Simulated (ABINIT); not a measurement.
# Iridium (Fm-3m): phonons and their coupling to the electrons, part 2 of 5

Aim: phonons of metallic Iridium (Fm-3m) and how strongly they couple to the electrons.

ABINIT 10.8.3; DFT PBE, scalar-relativistic, plane waves, PseudoDojo norm-conserving pseudopotentials.

So far. Step 3 (Relaxation): The volume changes by +2.9 % in this run and stands +2.9 % from the first cell. Step 4 (Self-consistent run for the response): The cell stands at -0.87 GPa: the relaxation ran with a smoothed and higher cutoff, and the difference is a stress of the finite basis. The relaxed cell has a = 3.867 Å (conventional setting).

The database entry behind the starting cell differs from later determinations by our own check (0.1 to 0.3 % short, probably kX units), so it need not match the best structure at ambient conditions.

## Step 5: Zone-centre response

At q = 0 one unit cell holds all displacements. The response is solved for single atoms along the cell's directions, and symmetry skips those that follow from others. The crystal is treated as a metal, which screens a static field, so no field response is asked.

Input file dfpt_gamma.abi:

```

# common to the responses
getwfk_filepath "gso_WFK"
kptopt 2
nqpt 1
qpt 0.0 0.0 0.0
asr 0
chneut 0

# displacements
rfphon 1
rfatpol 1 1
rfdir 1 1 1
tolvrs 1.0d-10
prtwf 0
prtpot 1

# basis, mesh and filling
ecut 30.0
ngkpt 12 12 12
nshiftk 1
shiftk 0.0 0.0 0.0
istwfk *1
occopt 7
tsmear 0.01
nband 15
nstep 100
diemac 1000000.0
prtebands 0
prtgsr 0

# cell and atoms
acell 3*1.0 Angstrom
rprim 
    0.0 1.933734599 1.933734599
    1.933734599 0.0 1.933734599
    1.933734599 1.933734599 0.0
ntypat 1
znucl 77
natom 1
typat 1
xred 
    0.0 0.0 0.0
pp_dirpath "./pseudo"
pseudos "Ir.upf"
```

Command:

```
OMP_NUM_THREADS=1 mpirun -n 8 abinit dfpt_gamma.abi > dfpt_gamma.log
```

Numbers of over 12 decimals in the logs are rounded to 6 here.

dfpt_gamma.abo, the main output file:

```text
[banners, grids, parts of the stress and lines that vanish by symmetry left out]
- input  file    -> dfpt_gamma.abi
- output file    -> dfpt_gamma.abo
- root for input  files -> dfpt_gammai
- root for output files -> dfpt_gammao

 Symmetries : space group Fm -3 m (#225); Bravais cF (face-center cubic)
================================================================================
 Values of the parameters that define the memory need of the present run (RF).
     intxc =       0      iscf =       7    lmnmax =       8     lnmax =       8
     mgfft =      27  mpssoang =       4    mqgrid =    3001     natom =       1
  nloc_mem =       1    nspden =       1   nspinor =       1    nsppol =       1
      nsym =      48    n1xccc =    2501    ntypat =       1    occopt =       7
   xclevel =       2
-    mband =          15        mffmem =           1         mkmem =         109
-   mkqmem =         109        mk1mem =         109           mpw =         779
      nfft =       19683          nkpt =         868
- my_mband =          15
================================================================================
================================================================================

--------------------------------------------------------------------------------
------------- Echo of variables that govern the present computation ------------
--------------------------------------------------------------------------------
-
- outvars: echo of selected default values
-   iomode0 =  0 , fftalg0 =312 , wfoptalg0 =  0
-
- outvars: echo of global parameters not present in the input file
-  max_nthreads =    1
-
 -outvars: echo values of preprocessed input variables --------
            acell      1.8897261259E+00  1.8897261259E+00  1.8897261259E+00 Bohr
              amu      1.92220000E+02
              asr           0
           chneut           0
             ecut      3.00000000E+01 Hartree
-          fftalg         312
           istwfk        1    0    0    0    0    0    1    0    0    0
                         0    0    0    0    0    0    0    0    0    0
                         0    0    0    0    0    0    0    0    0    0
                         0    0    0    0    0    0    0    0    0    0
                         0    0    0    0    0    0    0    0    0    0
                       outvar_i_n : Printing only first  50 k-points.
              ixc     -101130
              kpt      0.00000000E+00  0.00000000E+00  0.00000000E+00
                       8.33333333E-02  0.00000000E+00  0.00000000E+00
                       1.66666667E-01  0.00000000E+00  0.00000000E+00
                       2.50000000E-01  0.00000000E+00  0.00000000E+00
                       [...]
                       outvar_i_n : Printing only first  50 k-points.
           kptopt           2
         kptrlatt       12    0    0      0   12    0      0    0   12
          kptrlen      6.20143190E+01
P           mkmem         109
P          mkqmem         109
P          mk1mem         109
            natom           1
            nband          15
           nbdbuf           2
            ngfft          27      27      27
             nkpt         868
             nqpt           1
            nstep         100
             nsym          48
           ntypat           1
              occ      2.000000  2.000000  2.000000  2.000000  2.000000  2.000000
                       2.000000  2.000000  1.000000  0.000000  0.000000  0.000000
                       0.000000  0.000000  0.000000
                       2.000000  2.000000  2.000000  2.000000  2.000000  2.000000
                       [...]
                       prtocc : prtvol=0, do not print more k-points.
           occopt           7
        optdriver           1
        prtebands           0
           prtgsr           0
           prtpot           1
            prtwf           0
           rfphon           1
            rprim      0.0000000000E+00  1.9337345990E+00  1.9337345990E+00
                       1.9337345990E+00  0.0000000000E+00  1.9337345990E+00
                       1.9337345990E+00  1.9337345990E+00  0.0000000000E+00
          spgroup         225
           symrel      1  0  0   0  1  0   0  0  1      -1  0  0   0 -1  0   0  0 -1
                       0 -1  1   0 -1  0   1 -1  0       0  1 -1   0  1  0  -1  1  0
                      -1  0  0  -1  0  1  -1  1  0       1  0  0   1  0 -1   1 -1  0
                       0  1 -1   1  0 -1   0  0 -1       0 -1  1  -1  0  1   0  0  1
                       [...]
           tolvrs      1.00000000E-10
            typat      1
              wtk        0.00058    0.00116    0.00116    0.00116    0.00116    0.00116
                         0.00058    0.00116    0.00116    0.00116    0.00116    0.00116
                         0.00116    0.00116    0.00116    0.00116    0.00116    0.00116
                         0.00116    0.00116    0.00116    0.00116    0.00116    0.00116
                       [...]
                       outvars : Printing only first  50 k-points.
            znucl       77.00000

================================================================================

 chkinp: Checking input parameters for consistency.

================================================================================
== DATASET  1 ==================================================================
-   mpi_nproc: 8, omp_nthreads: 1 (-1 if OMP is not activated)

--- !DatasetInfo
iteration_state: {dtset: 1, }
dimensions: {natom: 1, nkpt: 868, mband: 15, nsppol: 1, nspinor: 1, nspden: 1, mpw: 779, }
cutoff_energies: {ecut:  30.0, pawecutdg:  -1.0, }
electrons: {nelect:   1.70000000E+01, charge:   0.00000000E+00, occopt:   7.00000000E+00, tsmear:   1.00000000E-02, }
meta: {optdriver: 1, rfphon: 1, }
...

 mkfilename: getwfk from: gso_WFK

 Real(R)+Recip(G) space primitive vectors, cartesian coordinates (Bohr,Bohr^-1):
 R(1)=  0.0000000  3.6542288  3.6542288  G(1)= -0.1368278  0.1368278  0.1368278
 R(2)=  3.6542288  0.0000000  3.6542288  G(2)=  0.1368278 -0.1368278  0.1368278
 R(3)=  3.6542288  3.6542288  0.0000000  G(3)=  0.1368278  0.1368278 -0.1368278
 Unit cell volume ucvol=  9.7592670E+01 bohr^3
 Angles (23,13,12)=  6.00000000E+01  6.00000000E+01  6.00000000E+01 degrees
 setup1 : take into account q-point for computing boxcut.

 getcut: wavevector=  0.0000  0.0000  0.0000  ngfft=  27  27  27
         ecut(hartree)=     30.000   => boxcut(ratio)=   2.04352

--- Pseudopotential description ------------------------------------------------
- pspini: atom type   1  psp file is ./pseudo/Ir.upf

   4.70446538E+02                                ecore*ucvol(ha*bohr**3)
--------------------------------------------------------------------------------

 ==>  initialize data related to q vector <==

 The list of irreducible perturbations for this q vector is:
    1)    idir= 1    ipert=   1

================================================================================

 The perturbation idir=   2  ipert=   1 is
 symmetric of a previously calculated perturbation.
 So, its SCF calculation is not needed.

 The perturbation idir=   3  ipert=   1 is
 symmetric of a previously calculated perturbation.
 So, its SCF calculation is not needed.

--------------------------------------------------------------------------------
 Perturbation wavevector (in red.coord.)   0.000000  0.000000  0.000000
 Perturbation : displacement of atom   1   along direction   1
 Found     4 symmetries that leave the perturbation invariant.
 symkpt : the number of k-points, thanks to the symmetries,
 is reduced to   280 .

--------------------------------------------------------------------------------

--------------------------------------------------------------------------------

 dfpt_looppert : total number of electrons, from k and k+q
  fully or partially occupied states are    1.700000E+01 and    1.700000E+01.
 Initialisation of the first-order wave-functions :
  ireadwf=   0

--- !BeginCycle
iteration_state: {dtset: 1, }
solver: {iscf: 7, nstep: 100, nline: 4, wfoptalg: 0, }
tolerances: {tolvrs: 1.00E-10, }
...

     iter   2DEtotal(Ha)        deltaE(Ha) residm    vres2
-ETOT  1  0.821721     -3.539E+03 3.249E+01 1.012E+02
 ETOT  2 -7.90860868505661E-04 -8.225E-01 4.359E-01 1.881E+00
 ETOT  3 -1.60620242138521E-03 -8.153E-04 2.586E-03 3.280E-02
 ETOT  4 -1.61391233848462E-03 -7.710E-06 1.482E-03 1.960E-03
 ETOT  5 -1.61522812084058E-03 -1.316E-06 5.617E-05 1.257E-05
 ETOT  6 -1.61523444137401E-03 -6.321E-09 3.448E-05 4.532E-08
 ETOT  7 -1.61523445638068E-03 -1.501E-11 1.290E-06 1.617E-09
 ETOT  8 -1.61523443455280E-03  2.183E-11 5.805E-07 2.054E-10
 ETOT  9 -1.61523445001421E-03 -1.546E-11 2.975E-08 7.015E-14

 At SCF step    9       vres2   =  7.01E-14 < tolvrs=  1.00E-10 =>converged.
================================================================================

 ----iterations are completed or convergence reached----

 Mean square residual over all n,k,spin=   85.455E-13; max=  29.746E-09

 Thirteen components of 2nd-order total energy (hartree) are
 1,2,3: 0th-order hamiltonian combined with 1st-order wavefunctions
     kin0=   1.73983590E+03 eigvalue=   1.40716067E+01  local=  -1.01042760E+03
 4,5,6: 1st-order hamiltonian combined with 1st and 0th-order wfs
 loc psp =  -3.11474955E+03  Hartree=   7.32160913E+02     xc=  -1.36213828E+02
 note that "loc psp" includes a xc core correction that could be resolved
 7,8,9: eventually, occupation + non-local contributions
    edocc=   3.15777944E+02     enl0=   1.88435901E+03   enl1=  -3.96437834E+03
 1-9 gives the relaxation energy (to be shifted if some occ is /=2.0)
   erelax=  -3.53956395E+03
 10,11,12 Non-relaxation  contributions : frozen-wavefunctions and Ewald
 fr.local=   1.52605365E+03 fr.nonlo=   1.98218838E+03  Ewald=   0.00000000E+00
 13,14 Frozen wf xc core corrections (1) and (2)
 frxc 1  =  -2.38007360E+02  frxc 2 =   2.69327658E+02
 Resulting in :
 2DEtotal=   -0.1615234450E-02 Ha. Also 2DEtotal=   -0.439527684848E-01 eV
    (2DErelax=   -3.5395639454E+03 Ha. 2DEnonrelax=    3.5395623301E+03 Ha)
    (  non-var. 2DEtotal :   -1.6153722698E-03 Ha)

================================================================================

 ---- first-order wavefunction calculations are completed ----

 ==> Compute Derivative Database <==

  2nd-order matrix (non-cartesian coordinates, masses not included,
   asr not included )
     j1       j2             matrix element
  dir pert dir pert     real part     imaginary part

   1    1   1    1        -0.0016153739         0.0000000000
   1    1   2    1        -0.0008076869         0.0000000000
   1    1   3    1        -0.0008076870         0.0000000000
   1    1   2    3         0.0000000000         0.0000000000
   1    1   3    3         0.0000000000         0.0000000000

   2    1   1    1        -0.0008076869         0.0000000000
   2    1   2    1        -0.0016153739         0.0000000000
   2    1   3    1        -0.0008076870         0.0000000000
   2    1   1    3         0.0000000000         0.0000000000
   2    1   3    3         0.0000000000         0.0000000000

   3    1   1    1        -0.0008076869         0.0000000000
   3    1   2    1        -0.0008076870         0.0000000000
   3    1   3    1        -0.0016153739         0.0000000000
   3    1   1    3         0.0000000000         0.0000000000
   3    1   2    3         0.0000000000         0.0000000000

   1    3   2    1         0.0000000000         0.0000000000
   1    3   3    1         0.0000000000         0.0000000000

   2    3   1    1         0.0000000000         0.0000000000
   2    3   3    1         0.0000000000         0.0000000000

   3    3   1    1         0.0000000000         0.0000000000
   3    3   2    1         0.0000000000         0.0000000000

  Dynamical matrix, in cartesian coordinates,
   if specified in the inputs, asr has been imposed
     j1       j2             matrix element
  dir pert dir pert     real part    imaginary part

   1    1   1    1        -0.0000604855         0.0000000000
   1    1   2    1        -0.0000000000         0.0000000000
   1    1   3    1        -0.0000000000         0.0000000000

   2    1   1    1        -0.0000000000         0.0000000000
   2    1   2    1        -0.0000604855         0.0000000000
   2    1   3    1         0.0000000000         0.0000000000

   3    1   1    1        -0.0000000000         0.0000000000
   3    1   2    1        -0.0000000000         0.0000000000
   3    1   3    1        -0.0000604855         0.0000000000

  Phonon wavevector (reduced coordinates) :  0.00000  0.00000  0.00000
 Phonon energies in Hartree :
  -1.313852E-05 -1.313852E-05 -1.313852E-05
 Phonon frequencies in cm-1    :
- -2.883572E+00 -2.883572E+00 -2.883572E+00

== END DATASET(S) ==============================================================
================================================================================

 -outvars: echo values of variables after computation
            acell      1.8897261259E+00  1.8897261259E+00  1.8897261259E+00 Bohr
           etotal     -1.6152344500E-03
            fcart      0.0000000000E+00  0.0000000000E+00  0.0000000000E+00
           strten      0.0000000000E+00  0.0000000000E+00  0.0000000000E+00
================================================================================
```

Elapsed: 17 s, on 8 MPI ranks of AMD EPYC 7B13 (Zen 3), shared host; 2.2 min of CPU time.

With one atom there are acoustic modes alone, which should vanish; they come out at 2.88 cm⁻¹ in size, the error that the sum rule removes later.

## Step 6: Linear response on the mesh

Linear response treats each wavevector of the 4×4×4 mesh in the unit cell; the first-order potentials are kept for the electron-phonon matrix elements.

Input file dfpt_q.abi:

```
ndtset 7

# wavevectors
qpt1 0.25 0.0 0.0
qpt2 0.5 0.0 0.0
qpt3 0.25 0.25 0.0
qpt4 0.5 0.25 0.0
qpt5 -0.25 0.25 0.0
qpt6 0.5 0.5 0.0
qpt7 -0.25 0.5 0.25

# displacements
getwfk_filepath "gso_WFK"
getwfq_filepath "gso_WFK"
kptopt 3
nqpt 1
rfphon 1
rfatpol 1 1
rfdir 1 1 1
tolvrs 1.0d-10
prtwf 0
prtpot 1

# basis, mesh and filling
ecut 30.0
ngkpt 12 12 12
nshiftk 1
shiftk 0.0 0.0 0.0
istwfk *1
occopt 7
tsmear 0.01
nband 15
nstep 100
diemac 1000000.0
prtebands 0
prtgsr 0

# cell and atoms
acell 3*1.0 Angstrom
rprim 
    0.0 1.933734599 1.933734599
    1.933734599 0.0 1.933734599
    1.933734599 1.933734599 0.0
ntypat 1
znucl 77
natom 1
typat 1
xred 
    0.0 0.0 0.0
pp_dirpath "./pseudo"
pseudos "Ir.upf"
```

Command:

```
OMP_NUM_THREADS=1 mpirun -n 8 abinit dfpt_q.abi > dfpt_q.log
```

dfpt_q.abo, the main output file:

```text
[banners, grids, parts of the stress and lines that vanish by symmetry left out]
- input  file    -> dfpt_q.abi
- output file    -> dfpt_q.abo
- root for input  files -> dfpt_qi
[...]
DATASET    1 : space group Fm -3 m (#225); Bravais cF (face-center cubic)
[...]
nfft =       19683          nkpt =        1728
[...]
DATASET    2 : space group Fm -3 m (#225); Bravais cF (face-center cubic)
[...]
nfft =       19683          nkpt =        1728
[...]
DATASET    3 : space group Fm -3 m (#225); Bravais cF (face-center cubic)
[...]
nfft =       19683          nkpt =        1728
[...]
DATASET    4 : space group Fm -3 m (#225); Bravais cF (face-center cubic)
[...]
nfft =       19683          nkpt =        1728
[...]
DATASET    5 : space group Fm -3 m (#225); Bravais cF (face-center cubic)
[...]
nfft =       19683          nkpt =        1728
[...]
DATASET    6 : space group Fm -3 m (#225); Bravais cF (face-center cubic)
[...]
nfft =       19683          nkpt =        1728
[...]
DATASET    7 : space group Fm -3 m (#225); Bravais cF (face-center cubic)
[...]
nfft =       19683          nkpt =        1728
[...]
== DATASET  1 ==================================================================
[...]
cutoff_energies: {ecut:  30.0, pawecutdg:  -1.0, }
[...]
Perturbation : displacement of atom   1   along direction   1
[...]
-ETOT  1   6.236489     -4.173E+03 4.431E+01 1.840E+04
 ETOT  2   42.424142453601      3.619E+01 1.502E+00 6.110E+05
 ETOT  3   3.990203     -3.843E+01 2.369E-02 8.045E+02
 ETOT  4   3.926562     -6.364E-02 3.241E-03 3.016E+00
 ETOT  5   3.926174     -3.880E-04 5.606E-05 4.458E-01
[...]
At SCF step   12       vres2   =  1.60E-11 < tolvrs=  1.00E-10 =>converged.
[...]
Perturbation : displacement of atom   1   along direction   2
[...]
-ETOT  1   2.281789     -3.560E+03 3.595E+01 9.116E+01
[...]
At SCF step   11       vres2   =  4.67E-12 < tolvrs=  1.00E-10 =>converged.
[...]
Phonon wavevector (reduced coordinates) :  0.25000  0.00000  0.00000
 Phonon energies in Hartree :
[...]
Phonon frequencies in cm-1    :
-  8.524665E+01  8.524665E+01  1.633425E+02
[...]
== DATASET  2 ==================================================================
[...]
cutoff_energies: {ecut:  30.0, pawecutdg:  -1.0, }
[...]
- 77.00000  17.00000  171031                  znucl, zion, pspdat
[...]
Perturbation : displacement of atom   1   along direction   1
[...]
-ETOT  1   6.255599     -3.833E+03 4.965E+01 1.249E+03
[...]
At SCF step   12       vres2   =  7.13E-13 < tolvrs=  1.00E-10 =>converged.
[...]
Perturbation : displacement of atom   1   along direction   2
[...]
-ETOT  1   6.636047     -3.927E+03 3.980E+01 1.811E+03
[...]
ETOT  8   5.253043     -2.816E-09 8.474E-09 5.648E-08
 ETOT  9   5.253043     -7.321E-11 4.327E-10 8.459E-11
 At SCF step    9       vres2   =  8.46E-11 < tolvrs=  1.00E-10 =>converged.
[...]
Phonon wavevector (reduced coordinates) : -0.25000  0.50000  0.25000
 Phonon energies in Hartree :
[...]
Phonon frequencies in cm-1    :
-  1.575600E+02  1.644375E+02  1.644375E+02
[...]
fcart7     0.0000000000E+00  0.0000000000E+00  0.0000000000E+00
       
================================================================================
```

The job ended after 20 min (8 MPI ranks; 2.7 h of CPU time).

This step gave:

| Item | Value |
| --- | --- |
| lowest mode on the q mesh (acoustic ones at the zone centre apart) | 85.25 cm⁻¹ |

Frequencies (cm⁻¹) before the sum rule at the irreducible wavevectors but Γ, which is solved apart; negative means imaginary. Frequencies by wavevector:

| q (fractions) | star | mode 1 | mode 2 | mode 3 |
| --- | --- | --- | --- | --- |
| 0.25 0 0 | 8 | 85.25 | 85.25 | 163.3 |
| 0.5 0 0 | 4 | 113.7 | 113.7 | 193.5 |
| 0.25 0.25 0 | 6 | 111.4 | 111.4 | 174.7 |
| 0.5 0.25 0 | 24 | 132.7 | 148.6 | 182.2 |
| -0.25 0.25 0 | 12 | 123.5 | 137.6 | 182.9 |
| 0.5 0.5 0 | 3 | 141.3 | 141.3 | 191.1 |
| -0.25 0.5 0.25 | 6 | 157.6 | 164.4 | 164.4 |

(Continued in part 3 of 5.)

[Host names and launcher messages were left out of these logs when they were recorded.]

[Logs are printed without paths, hosts, clocks, repeated set-up lines and the standing remarks that a program may print on its own settings, such as how far it seeks lower states.]

[Hosts, paths, dates, database ids (printed as entryN), source tags and the programs' standing remarks are cut or masked in the printed files.]
